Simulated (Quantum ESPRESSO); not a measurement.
# Monolayer TlF: surface electronic structure, part 5 of 11

Aim: the bands that angle-resolved photoemission would see on monolayer TlF, and the vacuum level.

Quantum ESPRESSO 7.5; DFT, PBE, plane waves, ultrasoft GBRV pseudopotentials, scalar-relativistic (the session's first sound run).

So far, gap on the k-mesh (eV): step 2 (the crystal that the slab is cut from) 1.94; step 3 (relaxing the atoms) 2.71.

## 6. Projected DOS and spectra (continued)

How the area divides among the shells (%):

| shell | 21.2 eV | 40.8 eV | 100 eV | 1486.7 eV | 9251.7 eV |
| --- | --- | --- | --- | --- | --- |
| Tl 5d | 0.0 | 83.1 | 50.6 | 90.6 | 88.8 |
| Tl 6s | 3.2 | 0.1 | 0.4 | 2.2 | 7.7 |
| Tl 6p | 2.3 | 0.1 | 0.1 | 0.3 | 0.8 |
| F 2s | 0.0 | 0.6 | 6.3 | 5.0 | 2.5 |
| F 2p | 94.5 | 16.2 | 42.6 | 2.0 | 0.2 |

Cross sections used, in Mb an electron:

| shell | 21.2 eV | 40.8 eV | 100 eV | 1486.7 eV | 9251.7 eV |
| --- | --- | --- | --- | --- | --- |
| Tl 5d | - | 4.7 | 0.28 | 0.0032 | 3.7e-5 |
| Tl 6s | 0.21 | 0.022 | 0.013 | 4.1e-4 | 1.7e-5 |
| Tl 6p | 0.60 | 0.11 | 0.0094 | 1.9e-4 | 6.4e-6 |
| F 2s | - | 0.25 | 0.28 | 0.0014 | 8.0e-6 |
| F 2p | 2.0 | 1.6 | 0.42 | 1.3e-4 | 1.2e-7 |

## 7. Bands by layer

The bands are solved at chosen points on the fixed potential, and their plane-wave coefficients give each state's share by layer.

The input, bands.in:

```
&control
  calculation = 'bands'
  prefix = 'pes'
  outdir = './tmp'
  pseudo_dir = './pp'
  verbosity = 'high'
/
&system
  ibrav = 0
  nat = 2
  ntyp = 2
  ecutwfc = 40.0
  ecutrho = 200.0
  occupations = 'smearing'
  nbnd = 18
  smearing = 'fd'
  degauss = 0.00147
/
&electrons
  conv_thr = 2e-09
  mixing_beta = 0.3
  electron_maxstep = 120
  mixing_mode = 'local-TF'
  diago_full_acc = .true.
/
ATOMIC_SPECIES
Tl 204.3800 tl_pbe_v1.2.uspp.F.UPF
F 18.9984 f_pbe_v1.4.uspp.F.UPF
CELL_PARAMETERS angstrom
 3.775825430 -0.000000000 0.000000000
 -0.222641550 3.769255500 0.000000000
 0.000000000 0.000000000 14.999998930
ATOMIC_POSITIONS crystal
Tl 0.500000000 0.500000000 0.500000050
F 0.000000000 0.000000000 0.500000050
K_POINTS crystal
48
 0.50000000 0.00000000 0.00000000 1
 0.45833333 0.00000000 0.00000000 1
 0.41666667 0.00000000 0.00000000 1
 0.37500000 0.00000000 0.00000000 1
 0.33333333 0.00000000 0.00000000 1
 0.29166667 0.00000000 0.00000000 1
 ! [... 40 more points ...]
 0.05555556 0.05555556 0.00000000 1
 0.02777778 0.02777778 0.00000000 1
```

Started as:

```bash
OMP_NUM_THREADS=1 mpirun -n 8 pw.x -nk 8 -in bands.in > bands.out
```

The log of the run:

```text
[banner, memory and clock lines left out]
Program PWSCF v.7.5 starts

          URL

     Atomic positions and unit cell read from directory:
     ./tmp/pes.save/

     Message from routine setup:
     using ibrav=0 with symmetry is DISCOURAGED, use correct ibrav instead

     G-vector sticks info

     bravais-lattice index     =            0
     lattice parameter (alat)  =       7.1353  a.u.
     unit-cell volume          =    1440.6395 (a.u.)^3
     number of atoms/cell      =            2
     number of atomic types    =            2
     number of electrons       =        20.00
     number of Kohn-Sham states=           18
     kinetic-energy cutoff     =      40.0000  Ry
     charge density cutoff     =     200.0000  Ry
     Exchange-correlation=  SLA  PW   PBX  PBC
                           (   1   4   3   4   0   0   0)

     celldm(1)=   7.135276  celldm(2)=   0.000000  celldm(3)=   0.000000
     celldm(4)=   0.000000  celldm(5)=   0.000000  celldm(6)=   0.000000

     crystal axes: (cart. coord. in units of alat)
               a(1) = (   1.000000  -0.000000   0.000000 )
               a(2) = (  -0.058965   0.998260   0.000000 )
               a(3) = (   0.000000   0.000000   3.972641 )

     reciprocal axes: (cart. coord. in units 2 pi/alat)
               b(1) = (  1.000000  0.059068 -0.000000 )
               b(2) = (  0.000000  1.001743 -0.000000 )
               b(3) = ( -0.000000 -0.000000  0.251722 )

     PseudoPot. # 1 for Tl read from file:
     ./pp/tl_pbe_v1.2.uspp.F.UPF
     Pseudo is Ultrasoft + core correction, Zval = 13.0
     Generated by new atomic code, or converted to UPF format
     Using radial grid of  899 points,  6 beta functions with:
                l(1) =   0
                l(2) =   0
                l(3) =   1
                l(4) =   1
                l(5) =   2
                l(6) =   2
     Q(r) pseudized with  6 coefficients,  rinner =    1.100   1.100   1.100
                                                       1.100   1.100

     PseudoPot. # 2 for F  read from file:
     ./pp/f_pbe_v1.4.uspp.F.UPF
     Pseudo is Ultrasoft, Zval =  7.0
     Generated by new atomic code, or converted to UPF format
     Using radial grid of  799 points,  4 beta functions with:
                l(1) =   0
                l(2) =   0
                l(3) =   1
                l(4) =   1
     Q(r) pseudized with  8 coefficients,  rinner =    0.950   0.950   0.950

     atomic species   valence    mass     pseudopotential
     Tl               13.00   204.38000     Tl( 1.00)
     F                 7.00    18.99840     F ( 1.00)

      4 Sym. Ops., with inversion, found

                                    s                        frac. trans.

      isym =  1     identity

 cryst.   s( 1) = (     1          0          0      )
                  (     0          1          0      )
                  (     0          0          1      )

 cart.    s( 1) = (  1.0000000  0.0000000  0.0000000 )
                  (  0.0000000  1.0000000  0.0000000 )
                  (  0.0000000  0.0000000  1.0000000 )

      isym =  2     180 deg rotation - cart. axis [0,0,1]

 cryst.   s( 2) = (    -1          0          0      )
                  (     0         -1          0      )
                  (     0          0          1      )

 cart.    s( 2) = ( -1.0000000 -0.0000000  0.0000000 )
                  (  0.0000000 -1.0000000  0.0000000 )
                  (  0.0000000  0.0000000  1.0000000 )

      isym =  3     inversion

 cryst.   s( 3) = (    -1          0          0      )
                  (     0         -1          0      )
                  (     0          0         -1      )

 cart.    s( 3) = ( -1.0000000 -0.0000000  0.0000000 )
                  (  0.0000000 -1.0000000  0.0000000 )
                  (  0.0000000  0.0000000 -1.0000000 )

      isym =  4     inv. 180 deg rotation - cart. axis [0,0,1]

 cryst.   s( 4) = (     1          0          0      )
                  (     0          1          0      )
                  (     0          0         -1      )

 cart.    s( 4) = (  1.0000000  0.0000000  0.0000000 )
                  (  0.0000000  1.0000000  0.0000000 )
                  (  0.0000000  0.0000000 -1.0000000 )

   Cartesian axes

     site n.     atom                  positions (alat units)
         1        Tl     tau(   1) = (   0.4705175   0.4991300   1.9863207  )
         2        F      tau(   2) = (   0.0000000   0.0000000   1.9863207  )

   Crystallographic axes

     site n.     atom                  positions (cryst. coord.)
         1        Tl     tau(   1) = (  0.5000000  0.5000000  0.5000001  )
         2        F      tau(   2) = (  0.0000000  0.0000000  0.5000001  )

     number of k points=    48  Fermi-Dirac smearing, width (Ry)=  0.0015
                       cart. coord. in units 2pi/alat
        k(    1) = (   0.5000000   0.0295339   0.0000000), wk =   0.0416667
        k(    2) = (   0.4583333   0.0270727   0.0000000), wk =   0.0416667
        k(    3) = (   0.4166667   0.0246116   0.0000000), wk =   0.0416667
        k(    4) = (   0.3750000   0.0221504   0.0000000), wk =   0.0416667
        k(    5) = (   0.3333333   0.0196893   0.0000000), wk =   0.0416667
        k(    6) = (   0.2916667   0.0172281   0.0000000), wk =   0.0416667
        k(    7) = (   0.2500000   0.0147669   0.0000000), wk =   0.0416667
        k(    8) = (   0.2083333   0.0123058   0.0000000), wk =   0.0416667
        k(    9) = (   0.1666667   0.0098446   0.0000000), wk =   0.0416667
        k(   10) = (   0.1250000   0.0073835   0.0000000), wk =   0.0416667
        k(   11) = (   0.0833333   0.0049223   0.0000000), wk =   0.0416667
        k(   12) = (   0.0416667   0.0024612   0.0000000), wk =   0.0416667
        k(   13) = (   0.0000000   0.0000000   0.0000000), wk =   0.0416667
        k(   14) = (   0.0277778  -0.0261854   0.0000000), wk =   0.0416667
        k(   15) = (   0.0555556  -0.0523709   0.0000000), wk =   0.0416667
        k(   16) = (   0.0833333  -0.0785563   0.0000000), wk =   0.0416667
[...]
cryst. coord.
[...]
k(   41) = (   0.2222222   0.2222222   0.0000000), wk =   0.0416667
        k(   42) = (   0.1944444   0.1944444   0.0000000), wk =   0.0416667
        k(   43) = (   0.1666667   0.1666667   0.0000000), wk =   0.0416667
        k(   44) = (   0.1388889   0.1388889   0.0000000), wk =   0.0416667
        k(   45) = (   0.1111111   0.1111111   0.0000000), wk =   0.0416667
        k(   46) = (   0.0833333   0.0833333   0.0000000), wk =   0.0416667
        k(   47) = (   0.0555556   0.0555556   0.0000000), wk =   0.0416667
        k(   48) = (   0.0277778   0.0277778   0.0000000), wk =   0.0416667

     Dense  grid:    68735 G-vectors     FFT dimensions: (  36,  36, 128)

     Smooth grid:    49269 G-vectors     FFT dimensions: (  30,  30, 120)

     Dynamical RAM for                 wfc:       1.69 MB

     Dynamical RAM for     wfc (w. buffer):       1.69 MB

     Dynamical RAM for           str. fact:       2.10 MB

     Dynamical RAM for           local pot:       0.00 MB

     Dynamical RAM for          nlocal pot:       2.44 MB

     Dynamical RAM for                qrad:       2.27 MB

     Dynamical RAM for          rho,v,vnew:       6.94 MB

     Dynamical RAM for           G-vectors:       4.31 MB

     Dynamical RAM for          h,s,v(r/c):       0.06 MB

     Dynamical RAM for          <psi|beta>:       0.01 MB

     Dynamical RAM for                 psi:       3.38 MB

     Dynamical RAM for                hpsi:       3.38 MB

     Dynamical RAM for                spsi:       3.38 MB

     Dynamical RAM for      wfcinit/wfcrot:       3.39 MB

     Dynamical RAM for           addusdens:      25.43 MB

     Check: negative core charge=   -0.000005

     The potential is recalculated from file :
     ./tmp/pes.save/charge-density

     negative rho (up, down):  5.295E-02 0.000E+00
     Starting wfcs are   13 randomized atomic wfcs +    5 random wfcs

     Band Structure Calculation
     Davidson diagonalization with overlap

     Computing kpt #:     1  of     6 on this pool

     Computing kpt #:     2  of     6 on this pool

     Computing kpt #:     3  of     6 on this pool

     Computing kpt #:     4  of     6 on this pool

     Computing kpt #:     5  of     6 on this pool

     Computing kpt #:     6  of     6 on this pool

     ethr =  1.00E-11,  avg # of iterations = 58.4

     End of band structure calculation

          k = 0.5000 0.0295 0.0000 (  6170 PWs)   bands (ev):

   -23.4327 -12.4847 -12.4063 -12.2979 -12.2835 -12.1966  -7.7154  -4.7989
    -4.6974  -2.7333   0.3728   0.7857   4.1019   4.1158   4.2444   5.1213
     5.3173   5.4988

          k = 0.4583 0.0271 0.0000 (  6158 PWs)   bands (ev):

   -23.4337 -12.4831 -12.4047 -12.2979 -12.2803 -12.1997  -7.7070  -4.8043
    -4.7067  -2.7983   0.4652   0.7648   3.7574   4.0757   4.6287   5.0145
     5.1120   5.6564

          k = 0.4167 0.0246 0.0000 (  6159 PWs)   bands (ev):

   -23.4365 -12.4786 -12.4002 -12.2981 -12.2712 -12.2090  -7.6817  -4.8201
    -4.7340  -2.9737   0.7059   0.7220   3.3784   3.9833   4.6110   5.1468
     5.1527   5.7092

          k = 0.3750 0.0222 0.0000 (  6156 PWs)   bands (ev):

   -23.4409 -12.4715 -12.3930 -12.2984 -12.2568 -12.2234  -7.6392  -4.8452
    -4.7772  -3.2198   0.6190   1.0996   3.0376   3.8236   4.2821   5.2823
     5.6496   5.7885

          k = 0.3333 0.0197 0.0000 (  6145 PWs)   bands (ev):

   -23.4467 -12.4623 -12.3837 -12.2985 -12.2473 -12.2327  -7.5791  -4.8778
    -4.8333  -3.5022   0.5161   1.5526   2.7429   3.6283   3.9865   5.4882
     5.8127   6.2559

          k = 0.2917 0.0172 0.0000 (  6147 PWs)   bands (ev):

   -23.4534 -12.4520 -12.3731 -12.2986 -12.2677 -12.2120  -7.5013  -4.9157
    -4.8985  -3.7983   0.4081   2.0022   2.5406   3.4279   3.7384   5.6861
     5.8901   6.7807

          k = 0.2500 0.0148 0.0000 (  6146 PWs)   bands (ev):

   -23.4606 -12.4413 -12.3618 -12.2985 -12.2920 -12.1872  -7.4064  -4.9689
    -4.9562  -4.0941   0.3035   2.0984   2.7287   3.2402   3.5737   5.7909
     5.9677   6.5897

          k = 0.2083 0.0123 0.0000 (  6153 PWs)   bands (ev):

   -23.4678 -12.4310 -12.3510 -12.3165 -12.2979 -12.1617  -7.2962  -5.0406
    -4.9966  -4.3789   0.2082   1.9443   2.9985   3.0741   3.6836   5.7908
     6.0413   6.4006

          k = 0.1667 0.0098 0.0000 (  6150 PWs)   bands (ev):

[...]
6.0980   6.2591

          k = 0.1250 0.0074 0.0000 (  6160 PWs)   bands (ev):

[...]
6.0745   6.2301

          k = 0.0833 0.0049 0.0000 (  6158 PWs)   bands (ev):

[...]
6.0023   6.2927

          k = 0.0417 0.0025 0.0000 (  6152 PWs)   bands (ev):

[...]
5.9544   6.4024

          k = 0.0000 0.0000 0.0000 (  6151 PWs)   bands (ev):

[...]
5.9428   6.4886

          k = 0.0278-0.0262 0.0000 (  6157 PWs)   bands (ev):

[...]
5.9926   6.3697

          k = 0.0556-0.0524 0.0000 (  6159 PWs)   bands (ev):

[...]
6.0565   6.0883

          k = 0.0833-0.0786 0.0000 (  6145 PWs)   bands (ev):

[...]
k = 0.1111-0.1047 0.0000 (  6149 PWs)   bands (ev):

[...]
k = 0.1389-0.1309 0.0000 (  6139 PWs)   bands (ev):

[...]
k = 0.1667-0.1571 0.0000 (  6137 PWs)   bands (ev):

[...]
k = 0.1944-0.1833 0.0000 (  6137 PWs)   bands (ev):

[...]
k = 0.2222-0.2095 0.0000 (  6131 PWs)   bands (ev):

[...]
k = 0.2500-0.2357 0.0000 (  6154 PWs)   bands (ev):

[...]
k = 0.2778-0.2619 0.0000 (  6146 PWs)   bands (ev):

[...]
k = 0.3056-0.2880 0.0000 (  6148 PWs)   bands (ev):

[...]
k = 0.3333-0.3142 0.0000 (  6146 PWs)   bands (ev):

[...]
k = 0.3611-0.3404 0.0000 (  6156 PWs)   bands (ev):

[...]
k = 0.3889-0.3666 0.0000 (  6166 PWs)   bands (ev):

[...]
k = 0.4167-0.3928 0.0000 (  6166 PWs)   bands (ev):

[...]
k = 0.4444-0.4190 0.0000 (  6166 PWs)   bands (ev):

[...]
k = 0.4722-0.4452 0.0000 (  6168 PWs)   bands (ev):

[...]
k = 0.5000-0.4713 0.0000 (  6172 PWs)   bands (ev):

[...]
k = 0.4722 0.5009 0.0000 (  6162 PWs)   bands (ev):

[...]
k = 0.4444 0.4715 0.0000 (  6156 PWs)   bands (ev):

[...]
k = 0.4167 0.4420 0.0000 (  6158 PWs)   bands (ev):

[...]
k = 0.2222 0.2357 0.0000 (  6150 PWs)   bands (ev):

[...]
6.1668   7.1212

          k = 0.1944 0.2063 0.0000 (  6160 PWs)   bands (ev):

[...]
6.0577   6.8695

          k = 0.1667 0.1768 0.0000 (  6134 PWs)   bands (ev):

[...]
5.9455   6.6520

          k = 0.1389 0.1473 0.0000 (  6144 PWs)   bands (ev):

[...]
5.8395   6.4718

          k = 0.1111 0.1179 0.0000 (  6160 PWs)   bands (ev):

   -23.4738 -12.4097 -12.3527 -12.3351 -12.3024 -12.1459  -7.1818  -5.1908
    -5.0343  -4.5588   0.1159   1.7778   2.9210   2.9754   4.8084   5.1658
     5.7467   6.3346

          k = 0.0833 0.0884 0.0000 (  6174 PWs)   bands (ev):

   -23.4797 -12.4079 -12.3667 -12.3314 -12.2970 -12.1232  -7.0697  -5.1662
    -5.0660  -4.8605   0.0529   1.6608   2.8157   2.8741   5.1835   5.5493
     5.6713   6.2576

          k = 0.0556 0.0589 0.0000 (  6165 PWs)   bands (ev):

   -23.4843 -12.4067 -12.3765 -12.3286 -12.2928 -12.1041  -6.9506  -5.1491
    -5.1234  -5.0906   0.0087   1.5765   2.7406   2.7980   5.5418   5.6160
     5.7981   6.2904

          k = 0.0278 0.0295 0.0000 (  6157 PWs)   bands (ev):

   -23.4873 -12.4060 -12.3826 -12.3268 -12.2901 -12.0913  -6.8512  -5.3124
    -5.1391  -5.1060  -0.0175   1.5258   2.6956   2.7512   5.5824   5.8269
     5.8713   6.4214

     XML data file, pseudopotentials, collected wavefunctions

                                        0.00s GPU  (     436 calls)
```

Elapsed: 23 s, on 8 MPI ranks of Arm Neoverse N1, shared host.

A(k,E), total over k along the path and E. Zero: valence-band maximum.

Values in eV⁻¹, 12 rows by 16 columns, each cell a mean:
```
0.25 1.10 1.68 1.59 1.59 1.62 1.38 0.77 0.90 1.30 1.40 1.39 1.60 1.75 1.61 1.58
0.09 0.71 0.86 0.88 0.88 0.85 0.67 1.06 1.53 1.18 1.08 1.08 0.64 0.50 0.86 0.88
1.56 0.99 0.64 0.34 0.33 0.62 0.81 0.57 0.07 0.04 0.04 0.08 0.63 0.80 0.57 0.31
0.09 0.08 0.27 0.60 0.60 0.28 0.07 0.03 0.02 0.02 0.02 0.02 0.03 0.08 0.34 0.63
0.05 0.03 0.03 0.03 0.03 0.03 0.02 0.02 0.02 0.02 0.02 0.02 0.03 0.03 0.03 0.03
0.80 0.24 0.04 0.03 0.03 0.03 0.05 0.06 0.03 0.02 0.03 0.06 0.40 0.14 0.03 0.03
0.19 0.71 0.46 0.08 0.08 0.43 0.85 0.85 0.57 0.10 0.16 0.78 0.53 0.77 0.42 0.08
1.56 1.59 2.02 2.32 2.27 1.86 1.17 0.95 1.20 1.66 1.60 1.03 1.26 1.54 2.05 2.31
0.06 0.08 0.13 0.29 0.36 0.35 0.59 0.86 1.44 1.61 1.58 0.99 0.45 0.17 0.15 0.31
0.63 0.75 0.81 0.75 0.73 0.79 0.80 0.76 0.24 0.07 0.09 0.61 0.81 0.80 0.81 0.74
0.22 0.11 0.05 0.03 0.03 0.03 0.03 0.03 0.02 0.02 0.02 0.03 0.04 0.05 0.04 0.03
0.02 0.01 0.01 0.01 0.01 0.01 0.01 0.01 0.01 0.01 0.01 0.01 0.01 0.01 0.01 0.01
```
Columns: k along the path (Å⁻¹) from 0 to 3.19 (not evenly spaced); rows upwards: E (eV) from -7.26 to 6.14.

A(k,E), top over k along the path and E. Zero: valence-band maximum.

Ten even steps from '0' (0.00 eV⁻¹) to '9' (0.93 eV⁻¹), each cell a mean:
```
011254111355212444431014555411
001212455211310125877875420245
001322100122134796457521012210
013000122000026400000263000012
996310000013651000000003641000
211466666663000000000000026666
000000000000000000000000000000
000000000000000000000000000000
000000000000000000000000000000
000000000000000000000000000000
120000000000000000000001000000
001100000000121000000121110000
000110000011001210001100001000
444445333433333356454333333443
000011232221110001210111111123
000000000000001123232000000000
000000233210012210001200000023
001232100122210000000022233310
221000000000000000000000000000
000000000000000000000000000000
000000000000000000000000000000
000000000000000000000000000000
```
Columns: k along the path (Å⁻¹) from 0 to 3.19 (not evenly spaced); rows upwards: E (eV) from -7.26 to 6.14.

A(k,E), middle over k along the path and E. Zero: valence-band maximum.

Values in eV⁻¹, 12 rows by 16 columns, each cell a mean:
```
0.01 0.07 0.13 0.04 0.04 0.06 0.19 0.17 0.37 0.50 0.55 0.57 0.52 0.25 0.05 0.04
0.02 0.21 0.03 0.02 0.02 0.02 0.08 0.29 0.35 0.27 0.21 0.16 0.15 0.03 0.02 0.02
0.36 0.13 0.05 0.02 0.02 0.05 0.05 0.04 0.01 0.01 0.01 0.01 0.04 0.05 0.04 0.02
0.03 0.01 0.02 0.05 0.05 0.02 0.01 0.01 0.01 0.01 0.01 0.01 0.01 0.01 0.03 0.05
0.03 0.01 0.01 0.01 0.01 0.01 0.01 0.01 0.01 0.01 0.01 0.01 0.01 0.01 0.01 0.01
0.56 0.17 0.02 0.01 0.01 0.02 0.03 0.04 0.02 0.01 0.01 0.04 0.28 0.10 0.02 0.01
0.13 0.50 0.33 0.05 0.06 0.32 0.62 0.59 0.37 0.06 0.09 0.50 0.36 0.55 0.30 0.05
1.09 1.10 1.39 1.64 1.61 1.25 0.71 0.53 0.69 0.92 0.90 0.60 0.80 1.02 1.41 1.64
0.04 0.05 0.08 0.19 0.24 0.26 0.47 0.67 1.05 1.23 1.19 0.74 0.35 0.13 0.10 0.20
0.37 0.43 0.45 0.39 0.38 0.43 0.45 0.45 0.15 0.05 0.06 0.38 0.48 0.45 0.45 0.38
0.13 0.06 0.03 0.02 0.02 0.02 0.02 0.02 0.01 0.01 0.01 0.02 0.03 0.03 0.02 0.02
0.01 0.01 0.01 0.01 0.01 0.01 0.01 0.01 0.01 0.01 0.01 0.01 0.01 0.01 0.01 0.01
```
Columns: k along the path (Å⁻¹) from 0 to 3.19 (not evenly spaced); rows upwards: E (eV) from -7.26 to 6.14.

Peaks of A(k,E) at the labelled points: for each region the eleven nearest the zero at most, each over 6 % of that point's highest, and the highest may be left out; weight and spread sum the levels within three half widths or 0.3 eV, so near peaks share levels. Peaks of the spectral function, the first 40 of 59 rows:

| point | weight on | E (eV) | A (1/eV) | weight near the peak | rms spread of levels (eV) |
| --- | --- | --- | --- | --- | --- |
| S | total | -4.98 | 3.193 | 1 | 0 |
| S | total | -2.02 | 5.073 | 2 | 0.051 |
| S | total | 0 | 3.205 | 1 | 0 |
| S | total | 3.1 | 3.338 | 1 | 0 |
| S | total | 3.52 | 3.365 | 1 | 0 |
| S | top | -4.98 | 0.666 | 0.209 | 0 |
| S | top | -2.06 | 0.849 | 0.297 | 0.041 |
| S | top | 0 | 0.468 | 0.146 | 0 |
| S | top | 3.12 | 1.006 | 0.292 | 0 |
| S | top | 3.52 | 1.557 | 0.473 | 0 |
| S | middle | -4.98 | 1.861 | 0.583 | 0 |
| S | middle | -1.98 | 3.7 | 1.406 | 0.049 |
| S | middle | 0 | 2.268 | 0.709 | 0 |
| S | middle | 3.1 | 1.322 | 0.414 | 0 |
| S | middle | 3.5 | 0.233 | 0.049 | 0 |
| Γ | total | -4.08 | 3.215 | 1 | 0 |
| Γ | total | -2.64 | 4.052 | 3 | 0.123 |
| Γ | total | -2.4 | 6.652 | 3 | 0.123 |
| Γ | total | 2.7 | 3.183 | 1 | 0 |
| Γ | total | 4.24 | 3.237 | 1 | 0 |
| Γ | total | 5.44 | 5.944 | 2 | 0.027 |
| Γ | top | -4.08 | 0.795 | 0.249 | 0 |
| Γ | top | -2.38 | 1.096 | 0.414 | 0.104 |
| Γ | top | 2.7 | 1.411 | 0.445 | 0 |
| Γ | top | 4.24 | 0.526 | 0.161 | 0 |
| Γ | top | 5.46 | 1.205 | 0.406 | 0.027 |
| Γ | middle | -4.08 | 1.624 | 0.503 | 0 |
| Γ | middle | -2.64 | 3.274 | 2.171 | 0.125 |
| Γ | middle | -2.4 | 4.519 | 2.171 | 0.125 |
| N | total | -3.2 | 4.943 | 2 | 0.056 |
| N | total | -2.42 | 3.504 | 1 | 0 |
| N | total | -2.06 | 3.452 | 1 | 0 |
| N | total | 5.02 | 5.369 | 2 | 0.044 |
| N | total | 5.74 | 3.309 | 1 | 0 |
| N | top | -3.18 | 0.517 | 0.205 | 0.056 |
| N | top | -2.42 | 0.811 | 0.236 | 0 |
| N | top | -2.06 | 0.796 | 0.232 | 0 |
| N | top | 5 | 2.062 | 0.75 | 0.043 |
| N | top | 5.74 | 0.947 | 0.283 | 0 |
| N | middle | -3.2 | 3.911 | 1.591 | 0.056 |

(Part 5 of 11 ends here.)

[Logs are printed without paths, hosts, clocks, repeated set-up lines and the standing remarks that a program may print on its own settings, such as how far it seeks lower states.]

[Hosts, paths, dates, database ids (printed as entryN), source tags and the programs' standing remarks are cut or masked in the printed files.]

[Maps of the electrostatic potential energy from the unnamed code leave out the sawtooth potential of an applied field or a dipole correction, so their vacuum need not be flat; work functions include it.]
